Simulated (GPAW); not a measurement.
# Core-hole calculation of the Cl K edge in ZrCl (P-3m1), part 2 of 3

Aim: the near-edge shape at the Cl K edge of ZrCl (P-3m1), and what the core hole does to it.

GPAW 26.7.0; X-ray absorption from dipole matrix elements to empty bands, plane-wave PAW LDA.

So far. Step 2 (Ground state of the crystal): The mesh shows no gap, so the system is treated as a metal and the core electron is put at the Fermi level (neutral cell). Step 3 (Spectrum without a core hole, Cl atom 3): Main maxima below 24 eV (height): 1.2 eV (0.88), 3.4 eV (1.83), 6.5 eV (1.27), 8.8 eV (1.53) and 19.6 eV (1.12). A K edge sees empty p states; the first features are Cl p mixed into the empty d states of the Zr neighbours, and the broad ones above probably into the cations' higher empty bands.

## (5) Spectrum with XCH, Cl atom 3

The holes are 6.7 Å apart. In GPAW the data set carries the hole's charge, so charge=0 means a charged cell and charge=-1 a neutral one. The excited electron is kept in the cell, where it fills the lowest empty states and screens the hole. After the field has converged, empty bands are computed with the density fixed and the dipole matrix elements are summed.

Input file xas.py:

```python
import numpy as np
from ase import Atoms
from ase.parallel import parprint, paropen
from gpaw import GPAW, PW, FermiDirac, Mixer, MixerDif, setup_paths
from gpaw.test import gen
setup_paths.insert(0, '.')
gen('Cl', name='fch1s', xcname='LDA', corehole=(1, 0, 1), write_xml=True)
from gpaw.mpi import world
world.barrier()

atoms = Atoms('Zr8Cl8',
    cell=[[-3.34721105, -5.7975396, 0],
     [-6.6944221, 0, 0],
     [0, 0, -9.5681473]],
    scaled_positions=[[0.66666667, 0.16666667, 0.63112519],
     [0.66666667, 0.66666667, 0.63112519],
     [0.16666667, 0.16666667, 0.63112519],
     [0.16666667, 0.66666667, 0.63112519],
     [0.83333333, 0.83333333, 0.36887481],
     [0.83333333, 0.33333333, 0.36887481],
     [0.33333333, 0.83333333, 0.36887481],
     [0.33333333, 0.33333333, 0.36887481],
     [0.66666667, 0.16666667, 0.1809483],
     [0.66666667, 0.66666667, 0.1809483],
     [0.16666667, 0.16666667, 0.1809483],
     [0.16666667, 0.66666667, 0.1809483],
     [0.83333333, 0.83333333, 0.8190517],
     [0.83333333, 0.33333333, 0.8190517],
     [0.33333333, 0.83333333, 0.8190517],
     [0.33333333, 0.33333333, 0.8190517]],
    pbc=True)
atoms.calc = calc = GPAW(legacy_gpaw=True, mode=PW(430), xc='LDA', setups={8: 'fch1s'},
    kpts={'size': (3, 3, 2), 'gamma': True}, occupations=FermiDirac(0.1),
    charge=-1, mixer=Mixer(0.1, 5, 50), maxiter=150,
    convergence={'density': 0.0001}, txt='scf.txt')
energy = atoms.get_potential_energy() + calc.get_reference_energy()
ef = calc.get_fermi_level()
out = dict(energy=energy, fermi=ef, forces=atoms.get_forces().tolist())
parprint(f'all-electron energy {energy:.4f} eV, Fermi level {ef:.4f} eV')
ev = np.array([[calc.get_eigenvalues(k, s) for k in range(len(calc.get_ibz_k_points()))] for s in range(calc.get_number_of_spins())])
out['homo'], out['lumo'], out['counts'] = ev[ev < ef].max(), ev[ev > ef].min(), sorted(set((ev < ef).sum((0, 2)).tolist()))
out['filled'] = (ev[:, 0] < ef).sum(1).tolist()

from ase.units import Ha
from gpaw.xas import dipole_matrix_elements
nb = int(calc.get_number_of_electrons() / 2) + 263
top, nb = nb, nb + 8 + nb // 12
nscf = calc.fixed_density(kpts={'size': (4, 4, 2), 'gamma': True}, nbands=nb,
    convergence={'bands': top, 'eigenstates': 1e-5}, maxiter=60, txt='nscf.txt')
cell = atoms.cell.array
ops = [cell.T @ U.T @ np.linalg.inv(cell.T) for U in nscf.wfs.kd.symmetry.op_scc]
E = np.arange(-6, 34, 0.1)
fwhm = np.interp(E, [4, 25], [0.9, 3.5])
Y, X, zero, highest = 0, 0, 1e9, 1e9
for spin in range(nscf.get_number_of_spins()):
    wfs = nscf.wfs
    A = dipole_matrix_elements(wfs.setups[8])
    eps = np.zeros((wfs.kd.nibzkpts, nb))
    d = np.zeros((3, A.shape[1], wfs.kd.nibzkpts, nb), complex)
    for kpt in wfs.kpt_u:
        if kpt.s == spin and 8 in kpt.P_ani:
            eps[kpt.k] = kpt.eps_n * Ha
            d[:, :, kpt.k] = (kpt.weight * wfs.nspins / 2) ** 0.5 * np.inner(A, kpt.P_ani[8])
    world.sum(eps)
    world.sum(d)
    T = np.einsum('amkn,bmkn->abkn', d, d.conj()).real
    T = sum(np.einsum('ai,ijkn,bj->abkn', R, T, R) for R in ops) / len(ops)
    empty = eps > ef
    zero, highest = min(zero, eps[empty].min()), min(highest, eps[:, top - 1].min())
    lines = [(eps, T, empty)] if spin == 0 else lines + [(eps, T, empty)]
for eps, T, empty in lines:
    f = np.einsum('aakn->akn', T).reshape(3, -1)
    x = eps.ravel() - zero
    w = np.interp(x, E, fwhm) / 2.35482
    g = np.exp(-0.5 * ((E[:, None] - x) / w) ** 2) / (w * (2 * np.pi) ** 0.5)
    Y = Y + (f * empty.ravel()) @ g.T
    X = X + (f * ~empty.ravel()) @ g.T
out.update(E=E.round(2).tolist(), xas=Y.tolist(), xes=X.tolist(), zero=zero, valid=highest - zero, nk=len(eps), nb=nb)
for i in range(0, len(E), 10):
    parprint(f'{E[i]:7.2f}', *(f'{v:10.3e}' for v in Y[:, i]))
import json
with paropen('out.json', 'w') as f:
    json.dump(out, f)
```

The run is started by

```sh
> OMP_NUM_THREADS=1 mpirun -n 4 gpaw python xas.py
```

Numbers of over 12 decimals in the logs are rounded to 6 here.

The program printed:

```text
Input parameters:
  charge: -1
  convergence: {density: 0.0001}
  kpts: {gamma: True,
         size: (3, 3, 2)}
  maxiter: 150
  mixer: {backend: pulay,
          beta: 0.1,
          method: separate,
          nmaxold: 5,
          weight: 50}
  mode: {ecut: 430.0,
         name: pw}
  occupations: {fixmagmom: False,
                name: fermi-dirac,
                width: 0.1}
  setups: {8: fch1s}

Initialize ...

[... PAW data sets ...]

Reference energy: -879609.469659  # eV

Spin-paired calculation

[... convergence settings ...]
Symmetries present (total): 2
  [... symmetry matrices ...]

18 k-points: 3 x 3 x 2 Monkhorst-Pack grid + [0.000000,0.000000,1/4]
8 k-points in the irreducible part of the Brillouin zone
       k-points in crystal coordinates                weights
   0:     0.00000000    0.00000000    0.00000000          1/18
   1:     0.00000000    0.00000000    0.50000000          1/18
   2:     0.33333333   -0.33333333    0.00000000          2/18
   3:     0.33333333   -0.33333333    0.50000000          2/18
   4:     0.33333333    0.00000000    0.00000000          2/18
   5:     0.33333333    0.00000000    0.50000000          2/18
   6:     0.33333333    0.33333333    0.00000000          4/18
   7:     0.33333333    0.33333333    0.50000000          4/18

Wave functions: Plane wave expansion
  Cutoff energy: 430.000 eV
  Number of coefficients (min, max): 7482, 7551
  Pulay-stress correction: 0.000000 eV/Ang^3 (de/decut=0.000000)
  Using FFTW library
  Wavefunction extrapolation:
    Improved wavefunction reuse through dual PAW basis

Occupation numbers: Fermi-Dirac:
  width: 0.1000  # eV

Eigensolver
   Davidson(niter=2)

Densities:
  Coarse grid: 35*35*48 grid
  Fine grid: 70*70*96 grid
  Total Charge: 0.000000

Density mixing:
  Method: separate
  Backend: pulay
  Linear mixing parameter: 0.1
  old densities: 5
  Width of damping distribution: 1.1
  Damping of long wavelength oscillations: 50

[... Hamiltonian set-up ...]
Number of atoms: 16
Number of atomic orbitals: 136
Number of bands in calculation: 96
Number of valence electrons: 153
Bands to converge: occupied

... initialized

Initializing position-dependent things.

Density initialized from atomic densities
Creating initial wave functions:
  96 bands from LCAO basis set

                  Cl      Cl
            Cl      Cl
             Zr      Zr

       Zr      Zr
                  Zr      Zr

            Zr      Zr
             Cl      Cl
       Cl      Cl

Atomic positions and initial magnetic moments

Positions:
   0 Zr    -3.347211   -3.865026   -6.038699    ( 0.0000,  0.0000,  0.0000)
   1 Zr    -6.694422   -3.865026   -6.038699    ( 0.0000,  0.0000,  0.0000)
   2 Zr    -1.673606   -0.966257   -6.038699    ( 0.0000,  0.0000,  0.0000)
   3 Zr    -5.020817   -0.966257   -6.038699    ( 0.0000,  0.0000,  0.0000)
   4 Zr    -8.368028   -4.831283   -3.529449    ( 0.0000,  0.0000,  0.0000)
   5 Zr    -5.020817   -4.831283   -3.529449    ( 0.0000,  0.0000,  0.0000)
   6 Zr    -6.694422   -1.932513   -3.529449    ( 0.0000,  0.0000,  0.0000)
[...]
13 Cl    -5.020817   -4.831283   -7.836807    ( 0.0000,  0.0000,  0.0000)
  14 Cl    -6.694422   -1.932513   -7.836807    ( 0.0000,  0.0000,  0.0000)
  15 Cl    -3.347211   -1.932513   -7.836807    ( 0.0000,  0.0000,  0.0000)

Unit cell:
           periodic     x           y           z      points  spacing
  1. axis:    yes   -3.347211   -5.797540    0.000000    35     0.1656
  2. axis:    yes   -6.694422    0.000000    0.000000    35     0.1656
  3. axis:    yes    0.000000    0.000000   -9.568147    48     0.1993

  Lengths:   6.694422   6.694422   9.568147
  Angles:   90.000000  90.000000  60.000000

Effective grid spacing dv^(1/3) = 0.1848

iter:   1  -121.806456
iter:   2  -116.133998   -0.43  -1.14
iter:   3  -115.175068   -1.19  -1.34
iter:   4  -114.164599   -1.21  -1.44
iter:   5  -114.000836   -1.85  -1.67
iter:   6  -113.932541   -2.08  -1.80
iter:   7  -113.944641c  -2.60  -2.01
iter:   8  -113.937975c  -3.16  -2.31
iter:   9  -113.938161c  -3.55  -2.57
iter:  10  -113.936183c  -4.23  -2.79
iter:  11  -113.934949c  -3.73  -2.91
iter:  12  -113.934752c  -4.72  -3.31
iter:  13  -113.934480c  -4.81  -3.37
iter:  14  -113.934476c  -5.26  -3.60
iter:  15  -113.934448c  -5.93  -3.79
iter:  16  -113.934416c  -6.46  -4.05c
iter:  17  -113.934421c  -7.03  -4.21c
iter:  18  -113.934408c  -7.28  -4.36c
iter:  19  -113.934411c  -7.76c -4.56c

Converged after 19 iterations.

Dipole moment: (0.266513, -0.235699, 0.843172) |e|*Ang

Energy contributions relative to reference atoms: (reference = -879609.469659)

Kinetic:        +48.404951
Potential:      -60.391517
External:        +0.000000
XC:            -104.172870
Entropy (-ST):   -0.293787
Local:           +2.371918
SIC:             +0.000000
--------------------------
Free energy:   -114.081305
Extrapolated:  -113.934411

Showing only first 2 kpts
 Kpt  Band  Eigenvalues  Occupancy
  0    74      5.79293    1.99998
  0    75      7.40459    0.02107
  0    76      7.54483    0.00522
  0    77      7.54483    0.00522

  1    74      5.78750    1.99998
  1    75      7.42038    0.01802
  1    76      7.53138    0.00597
[...]
Fermi level: 6.95032

No gap
No difference between direct/indirect transitions

Forces in eV/Ang:
  0 Zr    0.00000   -0.00000   -0.16695
  1 Zr    0.00000   -0.00776   -0.20456
  2 Zr   -0.00673    0.00388   -0.20456
  3 Zr    0.00673    0.00388   -0.20456
  4 Zr    0.69129   -0.39912   -0.59484
  5 Zr   -0.69129   -0.39912   -0.59484
  6 Zr    0.00000    0.00000    0.19061
[...]
13 Cl    0.00964    0.00556    0.49497
 14 Cl    0.00000   -0.00000    0.52341
 15 Cl    0.00000   -0.01113    0.49499
Scalar-relativistic atomic LDA calculation for Cl (Chlorine, Z=17)
Core hole in 1s state (1s occupation: 1.0)
450 radial gridpoints.
|------------------------------------------------|
|------------------------------------------------|
[... the atom generator's iteration count ...]

Energy contributions:
-------------------------
Kinetic:     +356.732518
XC:           -22.239746
Potential:   -690.338691
-------------------------
Total:       -355.845919

state      eigenvalue         ekin         rmax
-----------------------------------------------
1s^1.0 :  -107.726002   141.772241        0.059
2s^2.0 :   -10.972790    23.767707        0.349
2p^6.0 :    -8.968435    23.615349        0.282
3s^2.0 :    -1.303438     4.240034        1.185
3p^5.0 :    -0.820961     3.450540        1.257
-----------------------------------------------
(units: Bohr and Hartree)

Generating PAW setup
Kinetic energy of the core from tauc = 331.998599
Cutoffs:
rc(s)=1.500
rc(p)=1.500
rc(d)=1.500
rc(vbar)=1.350
rc(comp)=1.500
rc(nct)=1.500

Kinetic energy of the core states: 330.999752
Charge: 1.0
Core electrons: 9.0
Valence electrons: 7.0
Pseudo-core charge: 0.090694
Shape function alpha=4.444
Pseudo-electron charge 7.494753
state    eigenvalue         norm
--------------------------------
3s(2) :    -1.303438     1.198160
*s    :    -0.303438
3p(5) :    -0.820961     1.001548
*p    :     0.179039
*d    :     0.000000
--------------------------------

Diagonalizing with gridspacing h=0.050

state   all-electron     PAW
-------------------------------
3s:      -1.303438    -1.304343
3p:      -0.820961    -0.822054
*d:                   -0.151956
*f:                   -0.015229
-------------------------------
all-electron energy -879723.4041 eV, Fermi level 6.9503 eV
[...]
31.00  1.595e-06  1.595e-06  1.879e-06
  32.00  1.581e-06  1.581e-06  1.734e-06
  33.00  1.598e-06  1.598e-06  1.666e-06
```

It took 7.4 min on 4 MPI ranks of Intel Xeon 6975P-C (Granite Rapids), shared host; peak memory 0.74 GiB; 30 min of CPU time.

The Cl K spectrum, Cl atom 3, excited-electron core hole (neutral cell) (energy from the lowest empty level; intensity scaled to a mean of 1 over the first 20 eV; polarised curves are means over the symmetry-equivalent atoms):

```csv
E (eV),isotropic,ε ⊥ c,ε ∥ c
-2.0,0.00,0.00,0.00
-1.4,0.00,0.00,0.00
-0.8,0.01,0.01,0.00
-0.2,0.13,0.17,0.05
0.4,0.64,0.82,0.28
1.0,0.96,1.08,0.72
1.6,1.01,0.73,1.56
2.2,1.38,1.07,2.00
2.8,1.32,1.30,1.35
3.4,0.90,0.95,0.80
4.0,0.47,0.48,0.44
4.6,0.68,0.61,0.83
5.2,1.30,0.98,1.95
5.8,1.45,0.99,2.35
6.4,1.05,0.90,1.36
7.0,1.05,1.11,0.92
7.6,1.36,1.53,1.03
8.2,1.45,1.75,0.86
8.8,1.36,1.75,0.57
9.4,1.18,1.53,0.48
10.0,0.91,1.14,0.45
10.6,0.75,0.88,0.48
11.2,0.70,0.74,0.60
11.8,0.67,0.63,0.76
12.4,0.68,0.58,0.89
13.0,0.72,0.60,0.95
13.6,0.75,0.65,0.96
14.2,0.79,0.71,0.96
14.8,0.85,0.79,0.98
15.4,0.92,0.86,1.03
16.0,0.98,0.91,1.11
16.6,1.03,0.95,1.19
17.2,1.09,1.01,1.25
17.8,1.14,1.10,1.23
18.4,1.19,1.20,1.15
19.0,1.19,1.27,1.04
19.6,1.16,1.27,0.94
20.2,1.10,1.21,0.88
20.8,1.04,1.12,0.89
21.4,1.01,1.05,0.94
22.0,1.00,1.00,1.00
22.6,1.00,0.98,1.05
23.2,1.01,0.98,1.08
23.8,1.02,0.99,1.09
24.4,1.04,1.01,1.11
25.0,1.06,1.03,1.13
25.6,1.07,1.03,1.16
26.2,1.08,1.02,1.19
26.8,1.07,1.00,1.22
27.4,1.07,0.98,1.24
28.0,1.06,0.97,1.25
28.6,1.05,0.95,1.24
29.2,1.04,0.94,1.22
29.8,1.01,0.93,1.19
30.4,0.99,0.92,1.13
31.0,0.96,0.91,1.07
31.6,0.94,0.90,1.02
```

Main maxima below 24 eV (height): 1.0 eV (0.96), 2.4 eV (1.42), 5.6 eV (1.49), 8.1 eV (1.46) and 18.8 eV (1.19). 

The total-energy difference is 2826.20 eV. One term is added: -17.80 eV, since the hole is spin-paired here and a spin-polarised one costs that much less in the free atom (computed apart). The photon energy is then 2808.40 eV. The functional leaves an error in such absolute values: in the free atom LDA prices this hole 9.7 eV below PBE (computed apart), and PBE is itself good to a few eV.

## (6) Spectrum with HCH, Cl atom 3

The holes are 6.7 Å apart. The data set carries half a charge, which charge=0 leaves uncompensated but for the background. Half a hole is Slater's transition state, a compromise that weakens the attraction. After the field has converged, empty bands are computed with the density fixed and the dipole matrix elements are summed.

Changed against the first core-hole run: core hole from full to half.

Edit xas.py of step 5 so:

```diff
@@ -6,3 +6,3 @@
 setup_paths.insert(0, '.')
-gen('Cl', name='fch1s', xcname='LDA', corehole=(1, 0, 1), write_xml=True)
+gen('Cl', name='hch1s', xcname='LDA', corehole=(1, 0, 0.5), write_xml=True)
 from gpaw.mpi import world
@@ -31,5 +31,5 @@
     pbc=True)
-atoms.calc = calc = GPAW(legacy_gpaw=True, mode=PW(430), xc='LDA', setups={8: 'fch1s'},
+atoms.calc = calc = GPAW(legacy_gpaw=True, mode=PW(430), xc='LDA', setups={8: 'hch1s'},
     kpts={'size': (3, 3, 2), 'gamma': True}, occupations=FermiDirac(0.1),
-    charge=-1, mixer=Mixer(0.1, 5, 50), maxiter=150,
+    charge=0, mixer=Mixer(0.1, 5, 50), maxiter=150,
     convergence={'density': 0.0001}, txt='scf.txt')
```

The program printed:

```text
Input parameters:
  convergence: {density: 0.0001}
  kpts: {gamma: True,
         size: (3, 3, 2)}
  maxiter: 150
  mixer: {backend: pulay,
          beta: 0.1,
          method: separate,
          nmaxold: 5,
          weight: 50}
  mode: {ecut: 430.0,
         name: pw}
  occupations: {fixmagmom: False,
                name: fermi-dirac,
                width: 0.1}
  setups: {8: hch1s}

Initialize ...

[...]
*p    :     0.446985
*d    :     0.000000
--------------------------------

Diagonalizing with gridspacing h=0.050

state   all-electron     PAW
-------------------------------
3s:      -1.016569    -1.017370
3p:      -0.553015    -0.553825
*d:                   -0.016623
*f:                    0.032295
-------------------------------
all-electron energy -881162.4318 eV, Fermi level 6.6439 eV
[...]
32.00  1.708e-06  1.708e-06  2.101e-06
  33.00  1.673e-06  1.673e-06  1.954e-06
[key lines of the parts left out:]
Converged after 18 iterations.
Dipole moment: (0.083689, -0.117239, 0.375700) |e|*Ang
Free energy:   -111.279422
Fermi level: 6.64391
```

Wall time 7.2 min (4 MPI ranks); peak memory 0.74 GiB.

```csv
E (eV),first run,this run
-2.0,0.00,0.00
-1.0,0.00,0.00
0.0,0.25,0.15
1.0,0.96,0.83
2.0,1.28,0.86
3.0,1.20,1.75
4.0,0.47,0.93
5.0,1.11,0.48
6.0,1.32,1.15
7.0,1.05,1.17
8.0,1.46,1.27
9.0,1.31,1.48
10.0,0.91,1.33
11.0,0.71,0.97
12.0,0.67,0.79
13.0,0.72,0.72
14.0,0.78,0.72
15.0,0.87,0.77
16.0,0.98,0.87
17.0,1.07,0.97
18.0,1.16,1.07
19.0,1.19,1.16
20.0,1.12,1.17
21.0,1.03,1.09
22.0,1.00,1.02
23.0,1.01,0.99
24.0,1.03,1.00
25.0,1.06,1.03
26.0,1.08,1.06
27.0,1.07,1.08
28.0,1.06,1.07
29.0,1.04,1.07
30.0,1.01,1.05
31.0,0.96,1.02
32.0,0.93,0.97
```

Against the first run the r.m.s. difference is 25 %. A shift of +0.6 eV leaves 11 %. Another feature, at 3.0 eV (1.75), becomes the highest below 16 eV; the one at 5.6 eV (1.49) is now at 6.5 eV (1.29).

## (7) Reference energy of the cell

The cell and mesh change for the next run, so it gets a reference energy of its own.

Input file scf.py:

```python
import numpy as np
from ase import Atoms
from ase.parallel import parprint, paropen
from gpaw import GPAW, PW, FermiDirac, Mixer, MixerDif, setup_paths
from gpaw.test import gen
setup_paths.insert(0, '.')
gen('Cl', name='nch1s', xcname='LDA', corehole=(1, 0, 0), write_xml=True)
from gpaw.mpi import world
world.barrier()

atoms = Atoms('Zr2Cl2',
    cell=[[-1.67360552, -2.8987698, 0],
     [-3.34721105, 0, 0],
     [0, 0, -9.5681473]],
    scaled_positions=[[0.33333333, 0.33333333, 0.63112519],
     [0.66666667, 0.66666667, 0.36887481],
     [0.33333333, 0.33333333, 0.1809483],
     [0.66666667, 0.66666667, 0.8190517]],
    pbc=True)
atoms.calc = calc = GPAW(legacy_gpaw=True, mode=PW(430), xc='LDA', setups={2: 'nch1s'},
    kpts={'size': (6, 6, 2), 'gamma': True}, occupations=FermiDirac(0.1),
    charge=0, mixer=Mixer(0.1, 5, 50), maxiter=150,
    convergence={'density': 0.0001}, txt='scf.txt')
energy = atoms.get_potential_energy() + calc.get_reference_energy()
ef = calc.get_fermi_level()
out = dict(energy=energy, fermi=ef, forces=atoms.get_forces().tolist())
parprint(f'all-electron energy {energy:.4f} eV, Fermi level {ef:.4f} eV')
ev = np.array([[calc.get_eigenvalues(k, s) for k in range(len(calc.get_ibz_k_points()))] for s in range(calc.get_number_of_spins())])
out['homo'], out['lumo'], out['counts'] = ev[ev < ef].max(), ev[ev > ef].min(), sorted(set((ev < ef).sum((0, 2)).tolist()))
out['filled'] = (ev[:, 0] < ef).sum(1).tolist()
import json
with paropen('out.json', 'w') as f:
    json.dump(out, f)
```

The run is started by

```sh
> OMP_NUM_THREADS=1 mpirun -n 4 gpaw python scf.py
```

The program printed:

```text
Input parameters:
  convergence: {density: 0.0001}
  kpts: {gamma: True,
         size: (6, 6, 2)}
  maxiter: 150
  mixer: {backend: pulay,
          beta: 0.1,
          method: separate,
          nmaxold: 5,
          weight: 50}
  mode: {ecut: 430.0,
         name: pw}
  occupations: {fixmagmom: False,
                name: fermi-dirac,
                width: 0.1}
  setups: {2: nch1s}

Initialize ...

[...]
3s(2) :    -0.760282     1.143215
*s    :     0.239718
3p(5) :    -0.319739     1.008389
*p    :     0.680261
*d    :     0.000000
--------------------------------

Diagonalizing with gridspacing h=0.050

state   all-electron     PAW
-------------------------------
3s:      -0.760282    -0.760987
3p:      -0.319739    -0.320416
*d:                    0.046341
*f:                    0.076040
-------------------------------
all-electron energy -220637.4013 eV, Fermi level 6.6284 eV
[key lines of the parts left out:]
Converged after 16 iterations.
Dipole moment: (-0.000001, -0.000000, 0.000002) |e|*Ang
Free energy:    -26.049541
Fermi level: 6.62836
```

The job ended after 16 s (4 MPI ranks; peak memory 0.2 GiB; 65 s of CPU time).

[end of part 2 of 3]

[Banner, clock and machine lines of the logs are left out without a mark of their own.]

[Logs are printed without paths, hosts, clocks, repeated set-up lines and the standing remarks that a program may print on its own settings, such as how far it seeks lower states.]

[Hosts, paths, dates, database ids (printed as entryN), source tags and the programs' standing remarks are cut or masked in the printed files.]

[Lists of maxima count a maximum above −3 eV only where it reaches 4 % of the highest in the window and stands out from its surroundings by 2 % of it (1.5 % where it reaches 55 %); shoulders and weaker maxima are passed over, and of the rest the first, up to two pre-edge ones and the few strongest are named.]
